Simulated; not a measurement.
# ZnCo3C (Pm-3m): heat capacity C_V against temperature, fitted and tested on a withheld row

System: ZnCo3C (Pm-3m), 1 Zn, 3 Co and 1 C in the cell. Cell as run: a = 3.684, b = 3.684, c = 3.684 Å, angles 90.0, 90.0, 90.0°, 5 atoms. From the study “ZnCo3C (Pm-3m): phonons and vibrational spectra”.

Method: DFT PBEsol, scalar-relativistic, plane waves, PAW; PAW set soft_1. Settings shared by all rows: cutoff 420 eV, 12×12×12 k-mesh, 2×2×2 q-mesh, Gaussian occupations, smearing width 0.15 eV, collinear spin, PAW set soft 1, starting moments 0 0.37 0.37 0.37 0 μB. The run is spin-polarised, with a total moment of 0.98 μB a cell (absolute 1.20). The ferromagnetic order comes from parallel starting moments and need not be the ground state. The q mesh stands for a supercell only 7.4 Å across, so branches between the solved wavevectors are rough. These are harmonic frequencies at zero temperature: anharmonic shifts, linewidths and thermal expansion are left out.

Harmonic thermodynamic functions per atom, from the density of states. Interpolated from a 2×2×2 q mesh, rough between the solved points.

Computed values, one withheld:

```csv
temperature (K),heat capacity C_V (J/mol-atom/K)
0,0.00
50,3.88
100,11.33
200,17.68
300,20.51
400,22.04
500,22.94
600,23.48
700,?
800,24.08
900,24.25
1000,24.38
```

**Question.** What heat capacity C_V should the row at temperature = 700 K hold? Fit a suitable law to the other rows.

**Law.** At high temperature the harmonic heat capacity approaches 3R as C_V = 3R (1 − Θ²/20T² + b/T⁴), a parabola in 1/T², with Θ the second-moment Debye temperature. Only rows above 0.85 × 3R are used. In symbols, C_V = c0 + c1 w + c2 w², w = 10⁴/T², with heat capacity C_V in J/mol-atom/K.

**Fit.** Least squares on 6 rows gives c0 = 24.9196, c1 = -56.0673 and c2 = 160.287.

```csv
temperature (K),w,computed,fit,computed − fit
400,0.0625,22.04,22.042,-0.002
500,0.04,22.94,22.933,0.007
600,0.027778,23.48,23.486,-0.006
800,0.015625,24.08,24.083,-0.003
900,0.012346,24.25,24.252,-0.002
1000,0.01,24.38,24.375,0.005
```

The intercept, 24.92, stands against 3R = 24.94 J/(mol K). From the linear term, Θ = √(−20 × 10⁴ c1 / c0) = 671 K.

**Prediction.** At temperature = 700 K, w = 0.020408, so the law predicts 23.842 J/mol-atom/K. The computed value is 23.84 J/mol-atom/K, within one unit of its last digit of the prediction. The row lies between fitted rows, so this is an interpolation. The miss is of the size of the rounding of the printed values.

Cost of the run (DFPT phonons, PBEsol, spin-polarised, ZnCo3C, 5 atoms, k-mesh 12×12×12, cutoff 420 eV, q-mesh 2×2×2): 19 min of wall time on 4 threads of Arm Neoverse V1, shared host.

[Logs are printed without paths, hosts, clocks, repeated set-up lines and the standing remarks that a program may print on its own settings, such as how far it seeks lower states.]

[Hosts, paths, dates, database ids (printed as entryN), source tags and the programs' standing remarks are cut or masked in the printed files.]
